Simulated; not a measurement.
# CaI2 (P-3m1): the host for defect calculations, part 4 of 4

Before any defect goes in: CaI2 (P-3m1) at rest, and how it screens a charge.

Plane-wave PAW DFT, PBEsol; relaxation of the host's cell and atoms; PAW set soft_1 (the session's first sound run).

So far. Step 3 (Dielectric tensors of the host): The principal values of the electronic dielectric tensor are 3.49, 3.92 and 3.92. The principal values of the static dielectric tensor are 4.08, 6.75 and 6.75.

**8. Defect free supercell at the quarter point**

Level of this step: plane-wave PAW DFT, PBEsol; single point of the defect-free host, a test of the k-point sampling; PAW set soft_1.

The supercell is run at one point off the zone centre, to see how far that sampling misses the dense mesh.

The input, pristine.sampling_quarter/input.yaml:

```yaml
crystal:
  lattice:
    - [13.27952915, 8.46e-08, 0.0]
    - [-6.6397646483, 11.5004095519, 0.0]
    - [0.0, 0.0, 14.2885843401]
  atoms:
    - { symbol: Ca, position: [0.0, 0.0, 0.0] }
    - { symbol: I, position: [0.1111111111, 0.2222222222, 0.1235599352] }
    - { symbol: I, position: [0.2222222222, 0.1111111111, 0.3764400648] }
    - { symbol: Ca, position: [0.0, 0.0, 0.5] }
    - { symbol: I, position: [0.1111111111, 0.2222222222, 0.6235599352] }
    - { symbol: I, position: [0.2222222222, 0.1111111111, 0.8764400648] }
    - { symbol: Ca, position: [0.0, 0.3333333333, 0.0] }
    - { symbol: I, position: [0.1111111111, 0.5555555556, 0.1235599352] }
    - { symbol: I, position: [0.2222222222, 0.4444444444, 0.3764400648] }
    - { symbol: Ca, position: [0.0, 0.3333333333, 0.5] }
    - { symbol: I, position: [0.1111111111, 0.5555555556, 0.6235599352] }
    - { symbol: I, position: [0.2222222222, 0.4444444444, 0.8764400648] }
    - { symbol: Ca, position: [0.0, 0.6666666667, 0.0] }
    - { symbol: I, position: [0.1111111111, 0.8888888889, 0.1235599352] }
    - { symbol: I, position: [0.2222222222, 0.7777777778, 0.3764400648] }
    - { symbol: Ca, position: [0.0, 0.6666666667, 0.5] }
    - { symbol: I, position: [0.1111111111, 0.8888888889, 0.6235599352] }
    - { symbol: I, position: [0.2222222222, 0.7777777778, 0.8764400648] }
    - { symbol: Ca, position: [0.3333333333, 0.0, 0.0] }
    - { symbol: I, position: [0.4444444444, 0.2222222222, 0.1235599352] }
    - { symbol: I, position: [0.5555555556, 0.1111111111, 0.3764400648] }
    - { symbol: Ca, position: [0.3333333333, 0.0, 0.5] }
    - { symbol: I, position: [0.4444444444, 0.2222222222, 0.6235599352] }
    - { symbol: I, position: [0.5555555556, 0.1111111111, 0.8764400648] }
    - { symbol: Ca, position: [0.3333333333, 0.3333333333, 0.0] }
    - { symbol: I, position: [0.4444444444, 0.5555555556, 0.1235599352] }
    - { symbol: I, position: [0.5555555556, 0.4444444444, 0.3764400648] }
    - { symbol: Ca, position: [0.3333333333, 0.3333333333, 0.5] }
    - { symbol: I, position: [0.4444444444, 0.5555555556, 0.6235599352] }
    - { symbol: I, position: [0.5555555556, 0.4444444444, 0.8764400648] }
    - { symbol: Ca, position: [0.3333333333, 0.6666666667, 0.0] }
    - { symbol: I, position: [0.4444444444, 0.8888888889, 0.1235599352] }
    - { symbol: I, position: [0.5555555556, 0.7777777778, 0.3764400648] }
    - { symbol: Ca, position: [0.3333333333, 0.6666666667, 0.5] }
    - { symbol: I, position: [0.4444444444, 0.8888888889, 0.6235599352] }
    - { symbol: I, position: [0.5555555556, 0.7777777778, 0.8764400648] }
    - { symbol: Ca, position: [0.6666666667, 0.0, 0.0] }
    - { symbol: I, position: [0.7777777778, 0.2222222222, 0.1235599352] }
    - { symbol: I, position: [0.8888888889, 0.1111111111, 0.3764400648] }
    - { symbol: Ca, position: [0.6666666667, 0.0, 0.5] }
    - { symbol: I, position: [0.7777777778, 0.2222222222, 0.6235599352] }
    - { symbol: I, position: [0.8888888889, 0.1111111111, 0.8764400648] }
    - { symbol: Ca, position: [0.6666666667, 0.3333333333, 0.0] }
    - { symbol: I, position: [0.7777777778, 0.5555555556, 0.1235599352] }
    - { symbol: I, position: [0.8888888889, 0.4444444444, 0.3764400648] }
    - { symbol: Ca, position: [0.6666666667, 0.3333333333, 0.5] }
    - { symbol: I, position: [0.7777777778, 0.5555555556, 0.6235599352] }
    - { symbol: I, position: [0.8888888889, 0.4444444444, 0.8764400648] }
    - { symbol: Ca, position: [0.6666666667, 0.6666666667, 0.0] }
    - { symbol: I, position: [0.7777777778, 0.8888888889, 0.1235599352] }
    - { symbol: I, position: [0.8888888889, 0.7777777778, 0.3764400648] }
    - { symbol: Ca, position: [0.6666666667, 0.6666666667, 0.5] }
    - { symbol: I, position: [0.7777777778, 0.8888888889, 0.6235599352] }
    - { symbol: I, position: [0.8888888889, 0.7777777778, 0.8764400648] }
basis:
  ecutwfc: 420
  xc_grid: 2
hamiltonian:
  xc: pbesol
  pseudopotentials: { kind: paw, paw: { folder: soft_1 }, xc_functional: pbe }
kpoints:
  mp_grid: { grid: [1, 1, 1], shift: [0.25, 0.25, 0.25] }
scf:
  occupations: { method: fermi_dirac, width: 0.01 }
  max_iter: 100
  lower_state_search: "off"
checkpoint:
  write: "../pristine.sampling_quarter.run"
  compress: false
  write_wavefunctions: false
  write_every: 100000
```

On the command line:

```console
dft run input.yaml --threads 6 --pin off --max-ram 65945MiB --backend cuda --events-out ev --progress --plain --runs-dir out
```

Numbers of over 12 decimals in the logs are rounded to 6 here.

What it wrote:

```text
[...]
GPU FFT provider: cuFFT
GPU libraries: cuBLAS 13.8.2, cuFFT 12.4.0, cuSOLVER 12.3.4
Crystal: 54 atoms, lattice volume = 2182.153 Å³
Basis set: ecut = 420 eV, 42707 PW (Γ), exchange–correlation on 180×180×192 points (8 copies of the dense FFT grid, shifted against one another)
Bands: 450, of which v1, the nominal top of the filled ones, is band 396 counted from 1 (395 counted from 0)
Symmetry: 36 space group operations
k-points: 1
[...]
GPU buffer pool allocated for 777600 grid points (all kernels)
[...]
SCF iter   1: F=—  HF=-300027.627443 eV  |F-HF|=—  |Δ(HF+E_count)|=         —  Δρ=7.97e-2  dr2=5.11e2  ethr=3.10e-3  ⟨swp⟩=15.0  Hψ=2660  notcnv=0
[...]
SCF iter  12: F=-299941.301526 eV  HF=-299941.301526 eV  |F-HF|=1.78e-8  |Δ(HF+E_count)|=   4.24e-8  Δρ=1.01e-6  dr2=2.13e-8  ethr=1.26e-11  ⟨swp⟩=17.0  Hψ=2534  notcnv=0
SCF 1 converged in 12 iterations: F = -299941.301526 eV  dr2 = 2.13e-8
[...]
SCF converged after 12 iterations
Free energy (F): -299941.301526 eV
[...]
Internal energy: -299941.301526 eV  (E = F + TS)
E sigma→0 (E₀):  -299941.301526 eV
Fermi energy:    5.809332 eV
[...]
```

Wall time 2.5 s (1 × NVIDIA H100 80GB HBM3 with 6 threads of AMD EPYC 7R13 (Zen 3), shared host); peak memory 1.3 GiB.

**9. Outcome**

| Item | Value |
| --- | --- |
| primitive cell vectors, lengths | 4.427, 4.427, 7.144 Å |
| electronic dielectric constant | principal values (3.49, 3.92, 3.92) |
| static dielectric constant | principal values (4.08, 6.75, 6.75) |
| gap on the k-mesh of the response run (PBEsol) | 3.52 eV |
| supercell relaxed in its symmetry less the displaced and relaxed one | 0.000 eV |
| energy an atom at the zone centre alone less that on the dense mesh | 0.015 eV |
| energy an atom at one point at (¼, ¼, ¼) less that on the dense mesh | -0.005 eV |

What this shows: Step 4: From the first step to the last the energy fell by 0.002 eV, and the largest move was 0.007 Å (I5 and 35 other atoms alike). Step 5: The energy fell by 0.303 eV from the randomly displaced start; against the sites as typed, I6 ends farthest off, by 0.01 Å, once the mean shift is taken out. The displaced cell ends within 0.01 eV of the symmetric one relaxed in its symmetry, so no lower structure shows in this supercell. The k-mesh can miss the band edges, so this gap is an upper bound at this level. All at zero temperature.

[Logs are printed without paths, hosts, clocks, repeated set-up lines and the standing remarks that a program may print on its own settings, such as how far it seeks lower states.]

[Hosts, paths, dates, database ids (printed as entryN), source tags and the programs' standing remarks are cut or masked in the printed files.]

[Runs of the host that timed out are not shown.]

[For some hosts the program warned that the k-mesh of the response run may be too coarse for force constants and the static dielectric constant; such warnings are not always shown.]
